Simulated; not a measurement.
# SnPHO3 (Cc): band gap by G0W0 on PBE, part 3 of 3

How far does one-shot GW move the PBE gap of SnPHO3 (Cc)?

PBE, then G0W0 on it, plane waves, PAW. Known limits of the many-body steps: finite bands, screening cutoff and k mesh; no spin-orbit coupling in G0W0.

So far. Step 3 (The PBE band structure): Over mesh and path the gap is 3.573 eV, from k = (0.100, 0.100, -0.100) to k = (0.000, 0.000, -0.450). The least direct gap found is 3.774 eV, at k = Γ. On the 4×4×6 mesh alone the same run gives 3.596 eV, so that mesh misses an edge of PBE: 3.596 − 3.573 = +0.023 eV. Step 4 (G0W0 on the 2×2×4 mesh): Over all 9 irreducible mesh points the G0W0 gap is 5.296 eV, from k = Γ to k = (0.000, 0.000, -0.500). The PBE gap of this run on the mesh is 3.596 eV.

In doubt: masses and optical values from hybrid runs of this build are listed as unsure (in some of the runs), which bears on the screening that GW takes from such a start.

**5. Spin-orbit coupling in PBE**

This run has two-component orbitals with spin-orbit coupling.

This step: DFT, PBE with spin-orbit coupling, plane waves, PAW; PAW set soft_1.

input.yaml

```yaml
crystal:
  lattice:
    - [3.53785, -6.1734, 0.0]
    - [3.53785, 6.1734, 0.0]
    - [-2.4064519505, 0.0, 4.0161146174]
  atoms:
    - { symbol: Sn, position: [0.0346348397, 0.7576168482, 0.9413116492] }
    - { symbol: Sn, position: [0.7576168482, 0.0346348397, 0.4413116492] }
    - { symbol: H, position: [0.4125363365, 0.3019608886, 0.896928282] }
    - { symbol: H, position: [0.3019608886, 0.4125363365, 0.396928282] }
    - { symbol: P, position: [0.6386177545, 0.3656956079, 0.108934328] }
    - { symbol: P, position: [0.3656956079, 0.6386177545, 0.608934328] }
    - { symbol: O, position: [0.762687513, 0.6070401173, 0.4190579079] }
    - { symbol: O, position: [0.6070401173, 0.762687513, 0.9190579079] }
    - { symbol: O, position: [0.5656347291, 0.1431609431, 0.173991049] }
    - { symbol: O, position: [0.1431609431, 0.5656347291, 0.673991049] }
    - { symbol: O, position: [0.7922713772, 0.3988630448, 0.916646784] }
    - { symbol: O, position: [0.3988630448, 0.7922713772, 0.416646784] }
kpoints:
  mp_grid: { grid: [4, 4, 6] }
  band_path:
    path:
      - [0.0, 0.0, 0.0]
      - [0.0, 0.0, -0.5]
      - [-0.48091929, 0.48091929, -0.5]
      - [0.48091929, 0.51908071, -0.5]
      - [0.5, 0.5, -0.5]
      - [-0.5, 0.5, 0.0]
      - [0.0, 0.5, -0.5]
      - [0.0, 0.5, 0.0]
      - [0.1, 0.1, -0.1]
      - [0.0, 0.0, -0.45]
    npoints: 1
hamiltonian:
  xc: pbe
  pseudopotentials: { kind: paw_fr, paw: { folder: soft_1 } }
scf:
  occupations: { method: fixed }
  n_extra_bands: 16
magnetization:
  noncollinear: true
  spin_orbit: true
output:
  eigenvalues: true
  forces: true
  stress: true
  write_density: true
  write_potential: true
  elf: true
  volumetric_format: npy
```

On the command line:

```sh
> dft run input.yaml --threads 2 --pin off --max-ram 92160MiB --backend cuda --events-out ev --progress --plain --runs-dir out --devices 1 --max-vram 13GiB
```

Numbers of over 12 decimals in the logs are rounded to 6 here.

What it wrote:

```text
[...]
GPUs: using 1 of 1 available (devices: 1).
[...]
non-collinear run that drives no moment, with spin-orbit: no starting moment large enough to seed its density (crystal.atoms[].spin), no starting occupations that ask for one, no magnetisation constraint and no magnetic field, so the semilocal B_xc is pinned to zero
[...]
GPU FFT provider: cuFFT
GPU libraries: cuBLAS 13.8.2, cuFFT 12.4.0, cuSOLVER 12.3.4
Crystal: 12 atoms, lattice volume = 175.428 Å³
Basis set: ecut = 420 eV, 3423 PW (Γ), exchange–correlation on 96×96×64 points (8 copies of the dense FFT grid, shifted against one another)
Bands: 92, of which v1, the nominal top of the filled ones, is band 76 counted from 1 (75 counted from 0)
Symmetry: 2 space group operations + 2 with time reversal
[...]
k-points: 34 of 96 (time reversal used)
Projection manifold: j_resolved (fully-relativistic pseudo-atomic orbitals)
[...]
GPU buffer pool allocated for 73728 grid points (all kernels)
[...]
SCF iter   1: F=—  HF=-17006.621823 eV  |F-HF|=—  |Δ(HF+E_count)|=         —  Δρ=7.80e-2  dr2=9.53e0  dr2_m=0.00e0 (ungated)  ethr=3.10e-3  |M|=0.00e0 ∫|m|=0.00e0 μB  |m|>n=0.0e0 m-floor=0.0e0 τ_xc=0.0e0  β_m=0.30  ⟨swp⟩=5.2  Hψ=13983  notcnv=0  defer=383
[...]
spin=Noncollinear: Resta preconditioning applied to the charge; magnetization (m_x, m_y, m_z) channels mix plain (no charge-response kernel on spin).
[...]
site 10: m = (+0.0000, +0.0000, +0.0000) μB, |m| = 0.0000 μB  (R = 0.64 Å)
  site 11: m = (+0.0000, +0.0000, +0.0000) μB, |m| = 0.0000 μB  (R = 0.64 Å)
Free energy (F): -17003.826042 eV
[...]
Internal energy: -17003.826042 eV  (E = F + TS)
E sigma→0 (E₀):  -17003.826042 eV
Fermi energy:    4.549765 eV
[...]
--- Forces (eV/Å), atoms counted from 1 ---
  atom   1  Sn    -0.00785076     0.00790287    -0.00900507
  atom   2  Sn    -0.00785076    -0.00790287    -0.00900507
  atom   3  H     -0.00070043    -0.00283091     0.00173340
  atom   4  H     -0.00070043     0.00283091     0.00173340
  atom   5  P      0.00932350    -0.00883351    -0.01200492
  atom   6  P      0.00932350     0.00883351    -0.01200492
  atom   7  O      0.00107575    -0.00917916     0.01893274
  atom   8  O      0.00107575     0.00917916     0.01893274
  atom   9  O     -0.00516895    -0.00574034    -0.00306054
  atom  10  O     -0.00516895     0.00574034    -0.00306054
  atom  11  O      0.00325198     0.00841777     0.00339490
  atom  12  O      0.00325198    -0.00841777     0.00339490
  max |Σ_I F_I| component: 1.38e-4 eV/Å
--- Stress (GPa, compression-positive) ---
        2.115961       0.000000      -0.503855
        0.000000       1.338322       0.000000
       -0.503855       0.000000       1.966322
  P = ⅓ Tr σ = 1.8069 GPa (18.069 kbar)
--- Band table (eV; the first three rows and the last of 34) ---
  k-point 0: bands = [... 72 lower, 3.7120, 3.7120, 4.5498, 4.5498, 8.3022, 8.3022, 9.4249, 9.4249, ... 12 higher]
  k-point 1: bands = [... 72 lower, 3.6217, 3.6239, 4.3965, 4.4051, 8.3145, 8.3617, 9.2087, 9.2877, ... 12 higher]
  k-point 2: bands = [... 72 lower, 3.4792, 3.4804, 4.1037, 4.1143, 8.1660, 8.2257, 8.5757, 8.5864, ... 12 higher]
  k-point 33: bands = [... 72 lower, 3.7620, 3.7620, 3.7785, 3.7785, 8.1625, 8.1625, 8.2037, 8.2037, ... 12 higher]
[key lines of the parts left out:]
SCF converged after 10 iterations
Magnetization: |M| = 0.0000 μB,  M = (+0.0000, +0.0000, +0.0000) μB
```

Wall time 10 s (1 × NVIDIA H100 80GB HBM3 (shared by 6 runs) with 2 threads of AMD EPYC 7R13 (Zen 3), shared host); peak memory 1.4 GiB.

This step gave:

```
pressure             : 1.807 GPa
gap                  : 3.534 eV
valence top at       : k = (0.100, 0.100, -0.100)
conduction bottom at : k = (0.000, 0.000, -0.450)
least direct gap     : 3.752 eV
```

Over mesh and listed points the gap is 3.534 eV, from k = (0.100, 0.100, -0.100) to k = (0.000, 0.000, -0.450). The least direct gap found is 3.752 eV, at k = Γ. On the 4×4×6 mesh alone the same run gives 3.565 eV, so that mesh misses an edge of PBE+SOC: 3.565 − 3.534 = +0.031 eV. PBE+SOC against PBE: 3.534 − 3.573 = −0.039 eV, with the same mesh, set of files (read in its fully relativistic form for the spin-orbit run) and cutoff, and both edges at the same k points. The spin-orbit run sees mesh and listed points alone, so its gap is an upper bound: the coupling can move an edge off these points, the more so as this crystal has no centre of inversion, and the change over the zone, its sign included where it is small, is not known.

**6. The runs together**

Each gap is the least one over the points named; times are wall times on shared hosts, not benchmarks. A G0W0 time includes the run's own self-consistent start. Runs with listed points see these and the mesh alone, so an edge that moves elsewhere is missed. Rows marked * are further runs, not shown as steps, whose inputs differ from the G0W0 step on the same start in the columns given; solver thresholds can differ too.

```
    level   mesh       files, cutoff   bands summed, screening                         points  gap (eV)             valence top       conduction bottom  least direct gap (eV)   time
      PBE  4×4×6  soft_1 PAW, 420 eV                         -                  mesh and path     3.573  (0.100, 0.100, -0.100)  (0.000, 0.000, -0.450)                  3.774   11 s
  PBE+SOC  4×4×6  soft_1 PAW, 420 eV                         -         mesh and listed points     3.534  (0.100, 0.100, -0.100)  (0.000, 0.000, -0.450)                  3.752   10 s
G0W0@PBE*  2×2×4  soft_1 PAW, 420 eV                170, 48 eV  all 9 irreducible mesh points     5.059                       Γ  (0.000, 0.000, -0.500)                  5.304  8.6 s
G0W0@PBE*  2×2×4  soft_1 PAW, 420 eV                412, 96 eV  all 9 irreducible mesh points     5.179                       Γ  (0.000, 0.000, -0.500)                  5.427   18 s
 G0W0@PBE  2×2×4  soft_1 PAW, 420 eV               844, 160 eV  all 9 irreducible mesh points     5.296                       Γ  (0.000, 0.000, -0.500)                  5.549   31 s
G0W0@PBE*  2×2×2  soft_1 PAW, 420 eV                412, 96 eV  all 6 irreducible mesh points     5.180                       Γ  (0.000, 0.000, -0.500)                  5.426   16 s
G0W0@PBE*  2×2×4  soft_1 PAW, 420 eV  412, 96 eV, plasmon pole  all 9 irreducible mesh points     5.190                       Γ  (0.000, 0.000, -0.500)                  5.438   41 s
```

**7. What came out**

* PBE gap over mesh and path: 3.573 eV, from k = (0.100, 0.100, -0.100) to k = (0.000, 0.000, -0.450)
* G0W0@PBE gap over all 9 irreducible mesh points: 5.296 eV, from k = Γ to k = (0.000, 0.000, -0.500)
* PBE+SOC gap over mesh and listed points: 3.534 eV
* GW settings: 2×2×4 mesh, 806 empty bands, screening to 160 eV, PAW set soft_1 files
* known limits: finite bands, screening cutoff and k mesh; no spin-orbit coupling in G0W0

Over all 9 irreducible mesh points the G0W0 gap is 5.296 eV, from k = Γ to k = (0.000, 0.000, -0.500). The PBE gap of this run on the mesh is 3.596 eV. The two states that bound the G0W0 gap lie that far apart at the start, so the correction of the gap is 5.296 − 3.596 = +1.700 eV. The valence state moves by 3.426 − 4.551 = −1.125 eV and the conduction state by 8.722 − 8.148 = +0.574 eV, on the run's own scale; with 170 bands the edge states move by −0.547 and +0.916 eV, so the split between the edges depends on the bands and cutoff. Over mesh and path, PBE puts the valence top at k = (0.100, 0.100, -0.100) and conduction bottom at k = (0.000, 0.000, -0.450), where no G0W0 correction was computed. The G0W0 gap over the whole zone is therefore not known from this run; at its settings it can only be equal to or under the 5.296 eV found, and no correction is carried over from another point. For the start itself the gap is 3.573 eV over mesh and path and 3.596 eV on the mesh of the G0W0 run, in runs that differ in mesh (4×4×6 and 2×2×4). From 170 bands and 48 eV to 844 bands and 160 eV the gap moves by 5.296 − 5.059 = +0.237 eV (rung by rung 5.059, 5.179, 5.296 eV); bands and screening cutoff rise together, so their parts are not told apart. A line in one over the bands through the two highest rungs gives 5.296 + (5.296 − 5.179) × 412 / (844 − 412) = 5.408 eV, and through the pair below 5.179 + (5.179 − 5.059) × 170 / (412 − 170) = 5.263 eV. The two differ by 0.145 eV, not under the 0.030 eV asked, so the law does not hold well over these rungs and the limit is not known. With the 2×2×2 mesh in place of the 2×2×4 mesh and all else as in the G0W0@PBE row with 412 bands, the gap differs by 5.180 − 5.179 = +0.001 eV, and that of the start by 3.596 − 3.596 = +0.000 eV. With the plasmon pole model in place of the contour deformation model and all else as in the G0W0@PBE row with 412 bands, the gap differs by 5.190 − 5.179 = +0.011 eV. G0W0 on other starts in this series, not shown as steps and not all at these settings: 5.447 eV on r2SCAN (2×2×4, soft_1 PAW, 412 bands, 96 eV) and 5.713 eV on HSE06 (2×2×4, soft_1 PAW, 412 bands, 96 eV). PBE+SOC against PBE: 3.534 − 3.573 = −0.039 eV, with the same mesh, set of files (read in its fully relativistic form for the spin-orbit run) and cutoff, and both edges at the same k points. The spin-orbit run sees mesh and listed points alone, so its gap is an upper bound: the coupling can move an edge off these points, the more so as this crystal has no centre of inversion, and the change over the zone, its sign included where it is small, is not known. What spin-orbit coupling does to the G0W0 levels was not computed, so no sum with the G0W0 gap is formed. The G0W0 runs are scalar-relativistic. G0W0@PBE runs of this series with other atomic data on the same mesh, not shown as steps, give 5.177 eV (hard PAW, 930 eV, 420 bands, screening to 96 eV; the table's row with the same empty bands and screening cutoff has 5.179 eV); where bands and cutoffs differ too, the part of the files is not isolated.

[Paths, hosts, dates, memory and timing lines, banners, echoed tables and standing remarks are left out of the program output.]

[Logs are printed without paths, hosts, clocks, repeated set-up lines and the standing remarks that a program may print on its own settings, such as how far it seeks lower states.]

[Runs of the session that timed out or met a known fault of the program may be left out.]

[Cells called generated may have been cut or substituted from an entry of the Crystallography Open Database or the Materials Project.]

[Hosts, paths, dates, database ids (printed as entryN), source tags and the programs' standing remarks are cut or masked in the printed files.]

[Where an RPA ε∞ is given, it is that of the G0W0 mesh and is not shown converged in it. Names of k-points follow the symmetry that the program found, which can be lower than the space group named. Band edges on a path are those of the sampled points; other points can move an edge, and change direct to indirect where valleys lie close.]

[Hybrid gaps are those of their k-mesh and are not shown converged in it.]
